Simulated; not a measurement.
# TiS2 (P-3m1) under uniaxial strain along c

Aim: how do the optical modes of TiS2 (P-3m1) shift and split under this strain?

Main program and level: unnamed code; DFT PBE+D3(BJ), scalar-relativistic, plane waves, PAW; PAW set soft_1.

The database entry behind the starting cell is an old determination (1949), so it need not match the best structure at ambient conditions.

## 1. The starting structure

Symmetry: P-3m1, No. 164, trigonal system. The conventional cell has a = 3.412 Å, b = 3.412 Å, c = 5.695 Å, α = 90.00°, β = 90.00°, γ = 120.00°. Nearest to S lie 3 Ti at 2.43 Å. Ti has 6 S at 2.43 Å nearest. Farther neighbours and most contacts between anions are not listed.

## 2. Bringing the structure to rest

Harmonic phonons are second derivatives at a point where the forces vanish, and they are wanted at zero stress, so atoms and cell are relaxed first.

Input file input.yaml:

```yaml
crystal:
  lattice:
    - [3.412, 0.0, 0.0]
    - [-1.706, 2.9548786777, 0.0]
    - [0.0, 0.0, 5.695]
  atoms:
    - { symbol: S, position: [0.33333333, 0.66666667, 0.25] }
    - { symbol: S, position: [0.66666667, 0.33333333, 0.75] }
    - { symbol: Ti, position: [0.0, 0.0, 0.0] }
kpoints:
  mp_grid: { grid: [15, 15, 8] }
hamiltonian:
  xc: pbe
  dispersion: d3bj
  pseudopotentials: { kind: paw, paw: { folder: soft_1 } }
scf:
  occupations: { method: gaussian, width: 0.1 }
output:
  forces: true
  stress: true
  eigenvalues: true
  write_density: true
  write_potential: true
  elf: true
  volumetric_format: npy
relax:
  adjacent_minimum: "off"
  f_tol: 0.005
  max_steps: 80
  cell: { stress_tol: 0.05 }
```

Command:

```console
$ dft run input.yaml --threads 4 --pin off --max-ram 10240MiB --backend cpu --events-out ev --progress --plain --runs-dir out
```

Numbers of over 12 decimals in the logs are rounded to 6 here.

What it wrote:

```text
Engine: dft, x86_64-unknown-linux-gnu
Pseudopotentials: kind: paw
Pseudopotential: S, paw, valence charge 6, recommended cutoff 420 eV (normal), soft_1/S.paw
Pseudopotential: Ti, paw, valence charge 12, recommended cutoff 420 eV (normal), soft_1/Ti.paw
Functional definition: PBE
  parameter kappa = 0.804
  parameter beta = 0.066725
  exchange = pbe_x(kappa = kappa, mu = beta*pi^2/3)
  correlation = pbe_c(beta = beta)
Crystal: 3 atoms, lattice volume = 57.417 Å³
Basis set: ecut = 420 eV, 1123 PW (Γ), exchange–correlation on 48×48×80 points (8 copies of the dense FFT grid, shifted against one another)
Bands: 16, of which v1, the nominal top of the filled ones, is band 12 counted from 1 (11 counted from 0)
Symmetry: 12 space group operations
Space group: P-3m1 (ITA 164), of the structure as read, at distance tolerance 3.9e-5 Å
k-points: 192 of 1800
Non-local potential: S, projectors of the file, l = 0: 2, l = 1: 2, l = 2: 1
Non-local potential: Ti, projectors of the file, l = 0: 3, l = 1: 2, l = 2: 3, l = 3: 1
PAW form: soft (Blöchl's): semilocal exchange-correlation on the pseudo side does not see the compensation charge
PAW one-centre angular grid: S, 110 points (default); XC on 64 Gauss nodes
PAW one-centre angular grid: Ti, 590 points (default); XC on 64 Gauss nodes
Initial density: superposition of atomic densities (chi_scale 0.1, normalization cell, long waves kept (reshape's long-wave potential 0.06 eV rms))
Initial wavefunctions: pseudopotential atomic-orbital guess
Functional: x = pbe(κ = 0.804, μ = 0.219515), c = pbe(β = 0.066725)
SCF iter   1: F=—  HF=-4310.342145 eV  |F-HF|=—  |Δ(HF+E_count)|=         —  Δρ=8.29e-2  dr2=1.23e1  ethr=3.10e-3  ⟨swp⟩=6.0  Hψ=17564  notcnv=0
preconditioner: auto → Kerker (q_TF=auto, 2.359 Å⁻¹)  [metal: Δε(μ)=0.024 eV  Ē_g=6.387 eV  σ=0.100 eV  W_gap=0.13  n_scr=10 (ndim 8)  ℏωp=19.6 eV  f_vac=0.000  D(μ)=1.56/eV (n_scr^D=10)]
SCF iter   2: F=—  HF=-4309.388539 eV  |F-HF|=—  |Δ(HF+E_count)|=   9.54e-1  Δρ=4.27e-2  dr2=4.05e0  ethr=3.10e-3  ⟨swp⟩=2.7  Hψ=5515  notcnv=0
SCF iter   3: F=—  HF=-4308.837952 eV  |F-HF|=—  |Δ(HF+E_count)|=   5.51e-1  Δρ=9.31e-3  dr2=1.75e-1  ethr=3.10e-3  ⟨swp⟩=3.0  Hψ=5308  notcnv=0  defer=1
SCF iter   4: F=—  HF=-4308.815867 eV  |F-HF|=—  |Δ(HF+E_count)|=   2.21e-2  Δρ=3.64e-3  dr2=1.53e-2  ethr=7.30e-4  ⟨swp⟩=2.1  Hψ=5040  notcnv=0
SCF iter   5: F=—  HF=-4308.817965 eV  |F-HF|=—  |Δ(HF+E_count)|=   2.10e-3  Δρ=1.54e-3  dr2=2.05e-3  ethr=6.37e-5  ⟨swp⟩=2.0  Hψ=4991  notcnv=0
SCF iter   6: F=—  HF=-4308.818780 eV  |F-HF|=—  |Δ(HF+E_count)|=   8.15e-4  Δρ=4.53e-4  dr2=1.66e-4  ethr=8.54e-6  ⟨swp⟩=2.0  Hψ=4262  notcnv=0
SCF iter   7: F=—  HF=-4308.818847 eV  |F-HF|=—  |Δ(HF+E_count)|=   6.65e-5  Δρ=9.55e-5  dr2=7.84e-6  ethr=6.93e-7  ⟨swp⟩=2.5  Hψ=4922  notcnv=0
SCF iter   8: F=—  HF=-4308.818872 eV  |F-HF|=—  |Δ(HF+E_count)|=   2.49e-5  Δρ=2.24e-5  dr2=3.68e-7  ethr=3.27e-8  ⟨swp⟩=2.2  Hψ=4574  notcnv=0
SCF iter   9: F=-4308.818872 eV  HF=-4308.818872 eV  |F-HF|=2.50e-8  |Δ(HF+E_count)|=   4.64e-7  Δρ=8.31e-6  dr2=5.93e-8  ethr=4.17e-10  ⟨swp⟩=12.1  Hψ=24242  notcnv=0
SCF 1 converged in 9 iterations: F = -4308.818872 eV  dr2 = 5.93e-8
  greatest PAW one-centre occupation: 0.999 electrons in one spin orbital (limit 2), on the Ti atom at site 2 (counted from 0), in its partial waves of l = 0
relax step   1: F+E_penalty+E_count = -4308.81887233 eV  Δ(F+E_penalty+E_count) = +0.000e0 eV  max|allowed force component| = 1.301e-1 eV/Å  Δτ_max = 0.0000 Å  P = -2.914 GPa  Ω = 57.417 Å³  (9 SCF iters, dr2 threshold 1.00e-7 eV, accepted)
Crystal: 3 atoms, lattice volume = 53.110 Å³
Basis set: ecut = 420 eV, 1051 PW (Γ), exchange–correlation on 48×48×80 points (8 copies of the dense FFT grid, shifted against one another)
Initial density: handed on by an earlier stage of this run
Initial wavefunctions: those handed on with the density
iter 1 solved again at ethr=1.13e-3 eV; its pass at ethr=3.10e-3 eV (dr2=2.70e-1 eV) is discarded
SCF iter   1: F=—  HF=-4308.874175 eV  |F-HF|=—  |Δ(HF+E_count)|=         —  Δρ=1.28e-2  dr2=2.72e-1  ethr=1.13e-3  ⟨swp⟩=1.0  Hψ=21607  notcnv=0
preconditioner: auto → Kerker (q_TF=auto, 2.390 Å⁻¹)  [metal: Δε(μ)=0.031 eV  Ē_g=7.090 eV  σ=0.100 eV  W_gap=0.18  n_scr=10 (ndim 8)  ℏωp=20.4 eV  f_vac=0.000  D(μ)=0.58/eV (n_scr^D=2)]
SCF iter   2: F=—  HF=-4308.849787 eV  |F-HF|=—  |Δ(HF+E_count)|=   2.44e-2  Δρ=6.60e-3  dr2=9.06e-2  ethr=1.13e-3  ⟨swp⟩=2.0  Hψ=3810  notcnv=0
SCF iter   3: F=—  HF=-4308.836782 eV  |F-HF|=—  |Δ(HF+E_count)|=   1.30e-2  Δρ=1.25e-3  dr2=2.15e-3  ethr=3.78e-4  ⟨swp⟩=2.3  Hψ=3874  notcnv=0
SCF iter   4: F=—  HF=-4308.836878 eV  |F-HF|=—  |Δ(HF+E_count)|=   9.61e-5  Δρ=4.43e-4  dr2=1.81e-4  ethr=8.97e-6  ⟨swp⟩=2.4  Hψ=4406  notcnv=0
SCF iter   5: F=—  HF=-4308.836911 eV  |F-HF|=—  |Δ(HF+E_count)|=   3.26e-5  Δρ=1.10e-4  dr2=1.31e-5  ethr=7.52e-7  ⟨swp⟩=2.1  Hψ=4432  notcnv=0
SCF iter   6: F=—  HF=-4308.836920 eV  |F-HF|=—  |Δ(HF+E_count)|=   8.87e-6  Δρ=2.90e-5  dr2=7.50e-7  ethr=5.47e-8  ⟨swp⟩=2.0  Hψ=4483  notcnv=0
SCF iter   7: F=-4308.836921 eV  HF=-4308.836921 eV  |F-HF|=7.69e-8  |Δ(HF+E_count)|=   7.49e-7  Δρ=9.53e-6  dr2=6.58e-8  ethr=1.25e-9  ⟨swp⟩=12.5  Hψ=24809  notcnv=0
SCF 2 converged in 7 iterations: F = -4308.836921 eV  dr2 = 6.58e-8
relax step   2: F+E_penalty+E_count = -4308.83692074 eV  Δ(F+E_penalty+E_count) = -1.805e-2 eV  max|allowed force component| = 2.388e-1 eV/Å  Δτ_max = 0.0778 Å  P = -0.129 GPa  Ω = 53.110 Å³  energy of the carried Pulay correction = +7.929e-4 eV  (7 SCF iters, dr2 threshold 3.00e-7 eV, accepted)
Crystal: 3 atoms, lattice volume = 54.263 Å³
Basis set: ecut = 420 eV, 1099 PW (Γ), exchange–correlation on 48×48×80 points (8 copies of the dense FFT grid, shifted against one another)
iter 1 solved again at ethr=9.13e-5 eV; its pass at ethr=3.10e-3 eV (dr2=2.19e-2 eV) is discarded
SCF iter   1: F=—  HF=-4308.847245 eV  |F-HF|=—  |Δ(HF+E_count)|=         —  Δρ=3.68e-3  dr2=2.12e-2  ethr=9.13e-5  ⟨swp⟩=1.1  Hψ=22036  notcnv=0
preconditioner: auto → Kerker (q_TF=auto, 2.381 Å⁻¹)  [metal: Δε(μ)=0.043 eV  Ē_g=7.208 eV  σ=0.100 eV  W_gap=0.23  n_scr=10 (ndim 8)  ℏωp=20.2 eV  f_vac=0.004  D(μ)=0.40/eV (n_scr^D=2)]
SCF iter   2: F=—  HF=-4308.845192 eV  |F-HF|=—  |Δ(HF+E_count)|=   2.05e-3  Δρ=1.89e-3  dr2=6.88e-3  ethr=8.84e-5  ⟨swp⟩=1.0  Hψ=3072  notcnv=0
SCF iter   3: F=—  HF=-4308.844154 eV  |F-HF|=—  |Δ(HF+E_count)|=   1.04e-3  Δρ=4.03e-4  dr2=2.19e-4  ethr=2.87e-5  ⟨swp⟩=2.3  Hψ=3964  notcnv=0
SCF iter   4: F=—  HF=-4308.844143 eV  |F-HF|=—  |Δ(HF+E_count)|=   1.13e-5  Δρ=1.28e-4  dr2=2.07e-5  ethr=9.11e-7  ⟨swp⟩=2.3  Hψ=4342  notcnv=0
SCF iter   5: F=—  HF=-4308.844151 eV  |F-HF|=—  |Δ(HF+E_count)|=   7.85e-6  Δρ=3.26e-5  dr2=9.28e-7  ethr=8.63e-8  ⟨swp⟩=2.0  Hψ=4416  notcnv=0
SCF iter   6: F=-4308.844152 eV  HF=-4308.844152 eV  |F-HF|=7.95e-8  |Δ(HF+E_count)|=   8.03e-7  Δρ=1.02e-5  dr2=8.26e-8  ethr=1.25e-9  ⟨swp⟩=12.8  Hψ=25499  notcnv=0
SCF 3 converged in 6 iterations: F = -4308.844152 eV  dr2 = 8.26e-8
relax step   3: F+E_penalty+E_count = -4308.84415162 eV  Δ(F+E_penalty+E_count) = -7.231e-3 eV  max|allowed force component| = 4.337e-2 eV/Å  Δτ_max = 0.0392 Å  P = +0.158 GPa  Ω = 54.263 Å³  energy of the carried Pulay correction = +5.746e-4 eV  (6 SCF iters, dr2 threshold 3.00e-7 eV, accepted)
[...]
relax step   4: F+E_penalty+E_count = -4308.84478563 eV  Δ(F+E_penalty+E_count) = -6.340e-4 eV  max|allowed force component| = 2.705e-3 eV/Å  Δτ_max = 0.0097 Å  P = -0.033 GPa  Ω = 54.036 Å³  energy of the carried Pulay correction = +6.173e-4 eV  (6 SCF iters, dr2 threshold 1.70e-7 eV, accepted)
[...]
relax step   5: F+E_penalty+E_count = -4308.84480393 eV  Δ(F+E_penalty+E_count) = -1.830e-5 eV  max|allowed force component| = 2.841e-4 eV/Å  Δτ_max = 0.0010 Å  P = +0.001 GPa  Ω = 53.986 Å³  energy of the carried Pulay correction = +6.267e-4 eV  (6 SCF iters, dr2 threshold 1.29e-8 eV, accepted)
Initial wavefunctions: pseudopotential atomic-orbital guess (no wavefunctions were taken with the density)
iter 1 solved again at ethr=9.17e-7 eV; its pass at ethr=3.10e-3 eV (dr2=2.20e-4 eV) is discarded
SCF iter   1: F=—  HF=-4308.844124 eV  |F-HF|=—  |Δ(HF+E_count)|=         —  Δρ=6.42e-5  dr2=2.89e-7  ethr=9.17e-7  ⟨swp⟩=3.8  Hψ=26339  notcnv=0
eigensolver tolerance schedule: the retry pair's looser diagonalisation over-reported the residual by 760.81 of it (diagonalisation noise at 0.29 of the residual, at the tolerance the schedule requests for it); recorded, not acted on — ethr = c·dr2/N_el stays at c = 1.0e-1
preconditioner: auto → Kerker (q_TF=auto, 2.383 Å⁻¹)  [metal: Δε(μ)=0.040 eV  Ē_g=7.173 eV  σ=0.100 eV  W_gap=0.22  n_scr=10 (ndim 8)  ℏωp=20.2 eV  f_vac=0.003  D(μ)=0.41/eV (n_scr^D=2)]
SCF iter   2: F=—  HF=-4308.844095 eV  |F-HF|=—  |Δ(HF+E_count)|=   2.99e-5  Δρ=3.51e-5  dr2=1.10e-7  ethr=1.20e-9  ⟨swp⟩=2.8  Hψ=5753  notcnv=0
SCF iter   3: F=—  HF=-4308.844095 eV  |F-HF|=—  |Δ(HF+E_count)|=   3.54e-7  Δρ=3.38e-6  dr2=1.79e-9  ethr=4.60e-10  ⟨swp⟩=2.0  Hψ=4958  notcnv=0
SCF iter   4: F=—  HF=-4308.844095 eV  |F-HF|=—  |Δ(HF+E_count)|=   2.85e-9  Δρ=9.66e-7  dr2=5.61e-10  ethr=7.47e-12  ⟨swp⟩=2.2  Hψ=5237  notcnv=0
SCF iter   5: F=—  HF=-4308.844095 eV  |F-HF|=—  |Δ(HF+E_count)|=  7.09e-11  Δρ=2.77e-7  dr2=5.24e-11  ethr=2.34e-12  ⟨swp⟩=2.0  Hψ=4328  notcnv=0
SCF iter   6: F=-4308.844095 eV  HF=-4308.844095 eV  |F-HF|=1.82e-12  |Δ(HF+E_count)|=    0.00e0  Δρ=4.70e-8  dr2=2.01e-12  ethr=1.00e-12  ⟨swp⟩=6.5  Hψ=13666  notcnv=0
SCF 6 converged in 6 iterations: F = -4308.844095 eV  dr2 = 2.01e-12
relax step   6: F+E_penalty+E_count = -4308.84409490 eV  Δ(F+E_penalty+E_count) = +7.090e-4 eV  max|allowed force component| = 3.152e-5 eV/Å  Δτ_max = 0.0000 Å  P = +0.009 GPa  Ω = 53.986 Å³  stress off target by 9.75e-3 GPa  SCF on the basis re-selected at this cell (its energy is not comparable with the rows above)  (6 SCF iters)
basis re-selected at this cell: Δ(F+E_penalty+E_count) = +7.090e-4 eV, ΔP = +0.008 GPa vs the last step (what re-selecting the basis moved, of the pressure what is left beyond the Pulay correction that the steps carried, after the strain that the cell walked since its last selection, with what the two solves' SCF thresholds leave and, on support functions, any second-order correction that the steps lacked; it is no m [...]
SCF converged after 6 iterations
Free energy (F): -4308.844095 eV
Harris-Foulkes:  -4308.844095 eV  (|F-HF|=1.82e-12)
Internal energy: -4308.842033 eV  (E = F + TS)
E sigma→0 (E₀):  -4308.843064 eV
Entropy (-TS):   -0.002062 eV (-0.687 meV/atom)
Fermi energy:    8.640819 eV
--- Per-component energies (eV) ---
  E_band       = -195.435658
  E_kinetic    = 491.793470
  E_local      = -1542.584801  (includes V_loc(G=0)·N_el)
  E_nonlocal   = 128.243649
  E_hartree    = 615.126329
  E_xc         = -294.962321
  E_vxc        = -312.217706  (∫ρ·V_xc dr)
  E_paw        = -2257.972117  (= ΣΔE_a)
  E_vpaw       = -190.922853  (= ΣTr[D̂ρ^β])
  E_aug_tail   = -0.000072  (compensation charges beyond the density's cutoff)
  E_ewald      = -1447.256359
  E_disp       = -1.229810  (pairwise vdW)
  E_smearing   = -0.002062  (= −TS)
  E_closure    = 0.000000  (closes the sum)
  Σ components = -4308.844095   (vs F -4308.844095, Δ=0.00e0)
--- Forces (eV/Å), atoms counted from 1 ---
  atom   1  S      0.00000000    -0.00000000    -0.00003152
  atom   2  S     -0.00000000     0.00000000     0.00003152
  atom   3  Ti     0.00000000     0.00000000     0.00000000
  max |Σ_I F_I| component: 4.63e-18 eV/Å
--- Stress (GPa, compression-positive) ---
        0.009749       0.000000      -0.000000
        0.000000       0.009749       0.000000
       -0.000000       0.000000       0.008843
  P = ⅓ Tr σ = 0.0094 GPa (0.094 kbar)
--- Band table (eV; the first three rows and the last of 192) ---
  k-point 0: bands = [... 8 lower, 5.8578, 8.8078, 8.8078, 8.8163, 9.1882, 9.1882, 9.5278, 12.1178]
  k-point 1: bands = [... 8 lower, 5.8671, 8.3256, 8.7671, 8.7671, 9.1852, 9.1852, 9.7940, 12.1809]
  k-point 2: bands = [... 8 lower, 5.8901, 7.4573, 8.6733, 8.6733, 9.1762, 9.1762, 10.0646, 12.3329]
  k-point 191: bands = [... 8 lower, 4.7811, 5.3589, 6.4137, 6.4137, 9.9488, 10.1466, 10.1466, 12.5241]
--- Relaxed structure (5 steps of the walk, 5 accepted, 1 SCFs on fresh bases) ---
  F+E_penalty+E_count = -4308.84409490 eV   max|allowed force component| = 3.152e-5 eV/Å   (the final SCF, on the basis selected at the relaxed cell)
  cell:  # Å, volume = 53.9860 Å³
    - [3.360386, 0, -1.7342862951976704e-17]
    - [-1.680193, 2.910180, 8.67143147598836e-18]
    - [-2.894712910659915e-17, 0, 5.520416]
  atoms:
    - { symbol: S, position: [0.333333, 0.666667, 0.258667] }
    - { symbol: S, position: [0.666667, 0.333333, 0.741333] }
    - { symbol: Ti, position: [0, 0, 0.0] }
```

Run time: 56 s. Hardware: 4 threads of Intel Xeon at 2.50GHz (Skylake/Cascade Lake), shared host; peak memory 0.52 GiB; 2.5 min of CPU time.

Step by step:

```
step  energy less that of the first step (eV)  largest force component (eV/Å)  pressure (GPa)  volume (Å³)
   1                                   0.0000                          0.1301           -2.91        57.42
   2                                  -0.0180                          0.2388           -0.13        53.11
   3                                  -0.0253                          0.0434            0.16        54.26
   4                                  -0.0259                          0.0027           -0.03        54.04
   5                                  -0.0259                          0.0003            0.00        53.99
  6*                                  -0.0252                          0.0000            0.01        53.99
```

Relaxation steps marked * repeat the geometry before them on a plane-wave basis chosen anew for their cell, so energy and pressure can jump there.

The run keeps the 12 symmetry operations that it works with, so distortions that break them were not tested.

```
conventional cell, symmetrised  before  after  change
                         a (Å)   3.412  3.360  -1.5 %
                         b (Å)   3.412  3.360  -1.5 %
                         c (Å)   5.695  5.520  -3.1 %
              volume (Å³/atom)   19.14  18.00  -6.0 %
```

The atoms that moved most (Å, as changes of fractional coordinates times the final cell):

```
atom     dx     dy      dz  length
  S1  0.000  0.000   0.048   0.048
  S2  0.000  0.000  -0.048   0.048
```

The relaxed structure:

```cif
data_structure
_symmetry_space_group_name_H-M 'P 1'
_symmetry_Int_Tables_number 1
_cell_length_a 3.3604
_cell_length_b 3.3604
_cell_length_c 5.5204
_cell_angle_alpha 90.000
_cell_angle_beta 90.000
_cell_angle_gamma 120.000
_cell_volume 53.99
loop_
_atom_site_label
_atom_site_type_symbol
_atom_site_fract_x
_atom_site_fract_y
_atom_site_fract_z
_atom_site_occupancy
S1 S 0.33333 0.66667 0.25867 1
S2 S 0.66667 0.33333 0.74133 1
Ti3 Ti 0.00000 0.00000 0.00000 1
```

Numbers from this step:

| Property | Result |
| --- | --- |
| pressure | 0.009447 GPa |
| volume per atom | 18.00 Å³ |
| gap on the k-mesh | 0 eV |

Valence density in the ac plane at fractional y = 0.333, with atoms of S within 0.2 Å of it. It is the smooth field of the valence electrons, not physical close to the nuclei.

Ten even steps from '_' (0.0 e/Å³) to '@' (1.1 e/Å³), each cell a mean:
```
..::::::::......::::::::::::::::..
::..........::::--==++++++====--::
::..........::==++##%%%%%%%%**++--
::........::--++%%@@@@%%%%@@@@##==
--....__..::--**@@@@**--==##@@%%++
::..____....--**@@@@++::::##@@%%++
::..______..::++%%@@%%****%%@@##==
..__________..--++%%@@@@@@@@##++::
____________....--==**##**++==::..
________________..::------::::..__
____________________........______
__________________________________
____......________________________
....::::::....____________________
::::------::....________________..
::--======--::..______________....
--==++++==--::....____________..::
::--==++==--::....____________....
::--====----::..______________....
::::------::....________________..
..::------::....________________..
..::----::::......................
```
Columns run along a (3.4 Å), rows up along c (5.5 Å). Atoms in or near the plane, at fractional coordinates: S at (0.67, 0.74).

Electrostatic potential energy in the ac plane at fractional y = 0.333, with atoms of S within 0.2 Å of it. With pseudopotentials it is smooth inside the atoms' cores, unlike the true potential.

Ten even steps from '_' (-33 eV) to '@' (13 eV), each cell a mean:
```
####******##%%%%%%%%%%%%%%%%%%%%%%
%%########%%%%%%%%%%########%%%%%%
%%%%%%%%%%%%%%%%##++--::--==**##%%
%%%%%%%%%%%%%%##++..________::**%%
%%@@@@@@@@@@%%**::____....____--##
%%@@@@@@@@@@%%**::____::::____--##
@@@@@@@@@@@@%%##--____________==##
@@@@@@@@@@@@@@%%**--..____..==##%%
@@@@@@@@@@@@@@@@%%##**++++**##%%@@
@@@@@@@@@@@@@@@@@@@@%%%%%%%%@@@@@@
@@@@@@@@@@@@@@@@@@@@@@@@@@@@@@@@@@
@@@@@@@@@@@@@@@@@@@@@@@@@@@@@@@@@@
@@@@@@@@@@@@@@@@@@@@@@@@@@@@@@@@@@
@@@@@@@@@@@@@@@@@@@@@@@@@@@@@@@@@@
@@%%%%%%%%%%@@@@@@@@@@@@@@@@@@@@@@
%%%%######%%%%@@@@@@@@@@@@@@@@@@@@
%%%%######%%%%@@@@@@@@@@@@@@@@@@@@
%%%%####%%%%%%@@@@@@@@@@@@@@@@@@@@
%%%%%%##%%%%%%@@@@@@@@@@@@@@@@@@%%
%%########%%%%%%@@@@@@@@@@@@@@@@%%
####******##%%%%@@@@@@@@@@@@@@%%%%
##********##%%%%%%@@@@@@@@@@@@%%%%
```
Columns run along a (3.4 Å; values clipped at the 3rd and 97th percentile), rows up along c (5.5 Å). Atoms in or near the plane, at fractional coordinates: S at (0.67, 0.74).

ELF in the ac plane at fractional y = 0.333, with atoms of S within 0.2 Å of it. It is the smooth field of the valence electrons, not physical close to the nuclei.

Values, 22 rows by 14 columns, each cell a mean:
```
0.11 0.09 0.10 0.09 0.08 0.15 0.33 0.52 0.61 0.65 0.63 0.57 0.43 0.23
0.20 0.10 0.07 0.07 0.12 0.32 0.57 0.71 0.75 0.76 0.76 0.74 0.65 0.46
0.39 0.17 0.08 0.10 0.26 0.57 0.75 0.80 0.78 0.73 0.75 0.80 0.79 0.68
0.59 0.30 0.14 0.18 0.45 0.74 0.83 0.78 0.58 0.38 0.46 0.70 0.82 0.80
0.69 0.39 0.19 0.25 0.56 0.80 0.84 0.66 0.24 0.03 0.11 0.46 0.78 0.84
0.70 0.39 0.17 0.24 0.56 0.81 0.83 0.63 0.19 0.01 0.07 0.41 0.77 0.84
0.66 0.33 0.13 0.19 0.51 0.79 0.85 0.75 0.46 0.23 0.32 0.62 0.82 0.84
0.55 0.23 0.08 0.12 0.39 0.72 0.84 0.87 0.83 0.77 0.80 0.85 0.87 0.80
0.35 0.11 0.04 0.06 0.22 0.54 0.76 0.86 0.90 0.91 0.90 0.89 0.83 0.67
0.14 0.05 0.03 0.04 0.09 0.26 0.51 0.72 0.82 0.86 0.85 0.78 0.63 0.39
0.06 0.06 0.07 0.07 0.06 0.09 0.19 0.36 0.53 0.62 0.59 0.45 0.27 0.12
0.14 0.24 0.32 0.30 0.20 0.10 0.07 0.07 0.11 0.15 0.13 0.09 0.06 0.07
0.37 0.53 0.61 0.58 0.46 0.26 0.12 0.05 0.04 0.03 0.03 0.04 0.07 0.16
0.59 0.72 0.76 0.74 0.65 0.46 0.24 0.09 0.03 0.02 0.02 0.05 0.14 0.33
0.71 0.80 0.82 0.81 0.75 0.59 0.37 0.16 0.05 0.02 0.03 0.08 0.23 0.48
0.75 0.82 0.85 0.84 0.79 0.65 0.44 0.21 0.08 0.04 0.05 0.11 0.30 0.56
0.75 0.82 0.84 0.83 0.78 0.66 0.46 0.24 0.09 0.05 0.06 0.14 0.33 0.57
0.69 0.75 0.77 0.77 0.72 0.61 0.43 0.23 0.10 0.06 0.07 0.14 0.31 0.52
0.49 0.53 0.55 0.55 0.52 0.45 0.32 0.19 0.10 0.07 0.08 0.13 0.23 0.38
0.26 0.29 0.30 0.29 0.27 0.24 0.19 0.14 0.11 0.10 0.10 0.12 0.15 0.20
0.13 0.16 0.19 0.17 0.13 0.11 0.12 0.15 0.17 0.18 0.18 0.15 0.13 0.12
0.09 0.12 0.14 0.13 0.09 0.09 0.15 0.25 0.34 0.38 0.37 0.29 0.19 0.11
```
Columns run along a (3.4 Å), rows up along c (5.5 Å). Atoms in or near the plane, at fractional coordinates: S at (0.67, 0.74).

In this step the volume went from 19.14 to 18.00 Å³/atom.

[end of part 1 of 3]

[Logs are printed without paths, hosts, clocks, repeated set-up lines and the standing remarks that a program may print on its own settings, such as how far it seeks lower states.]

[Hosts, paths, dates, database ids (printed as entryN), source tags and the programs' standing remarks are cut or masked in the printed files.]
